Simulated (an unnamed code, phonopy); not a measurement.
# KF (Carobbiite): optical frequency at Gamma without the LO-TO term against V/V0, fitted and tested on a withheld row

System: KF (Carobbiite), 1 K and 1 F in the cell, space group Fm-3m. Cell as run: a = 3.650, b = 3.650, c = 3.650 Å, angles 60.0, 60.0, 60.0°, 2 atoms. From the study “KF (Carobbiite, Fm-3m): a volume series of phonon spectra”.

Method: DFT LDA, scalar-relativistic, plane waves, PAW (unnamed code). Settings shared by all rows: cutoff 420 eV.

Results; the value marked ? is withheld:

| V/V0 | optical frequency at Gamma without the LO-TO term (cm⁻¹) |
| --- | --- |
| 0.97 | 226.41 |
| 0.985 | 218.42 |
| 1 | 210.60 |
| 1.015 | ? |
| 1.03 | 195.47 |
| 1.05 | 185.75 |

Q: Choose a law, fit it, and give the withheld optical frequency at Gamma without the LO-TO term (V/V0 = 1.015).

**Law.** A mode with a constant Grüneisen parameter γ obeys ln ω = const − γ ln V, a straight line in u = ln(V/1.015). In symbols, ln ω = c0 + c1 u, with optical frequency at Gamma without the LO-TO term in cm⁻¹.

**Fit.** Least squares on 5 rows: the means are -0.0083334 for u and 5.3317 for ln ω; the sums about the means are Sxx = 0.00419557 and Sxy = -0.0104857. So c1 = Sxy/Sxx = -2.4992 and c0 = 5.3317 − c1 × (-0.0083334) = 5.3109.

| V/V0 | u | ln ω | computed | fit | computed − fit |
| --- | --- | --- | --- | --- | --- |
| 0.97 | -0.045348 | 5.4223 | 226.41 | 226.837 | -0.427 |
| 0.985 | -0.030002 | 5.3864 | 218.42 | 218.302 | 0.118 |
| 1 | -0.014889 | 5.3500 | 210.60 | 210.211 | 0.389 |
| 1.03 | 0.01467 | 5.2754 | 195.47 | 195.241 | 0.229 |
| 1.05 | 0.033902 | 5.2244 | 185.75 | 186.079 | -0.329 |

The slope gives γ = −c1 = 2.5: the frequency falls as the cell expands.

**Prediction.** At V/V0 = 1.015, u = 0, the fit gives ln ω = 5.3109, so the law predicts 202.532 cm⁻¹. The computed value is 202.95 cm⁻¹, 0.418 above the prediction (0.2 % of it). The row lies between fitted rows, so this is an interpolation.

Wall times in the study that this comes from, which may hold more runs than are used here (unnamed code, LDA, KF, 2 atoms, cutoff 420 eV), all on 4 threads of Arm Neoverse V2, shared host:

| run | k-mesh | q-mesh | runs | wall time |
| --- | --- | --- | --- | --- |
| SCF | 6×6×6 | – | 1 | 0.28 s |
| cell relaxation | 8×8×8 | – | 3 | 0.59 to 2 s each |
| DFPT phonons | 8×8×8 | 4×4×4 | 6 | 37 to 42 s each |
| SCF | 8×8×8 | – | 5 | 0.31 to 0.38 s each |

[Hosts, paths, dates, database ids (printed as entryN), source tags and the programs' standing remarks are cut or masked in the printed files.]

[A step with changed settings may run another functional than the one named; its input shows which.]
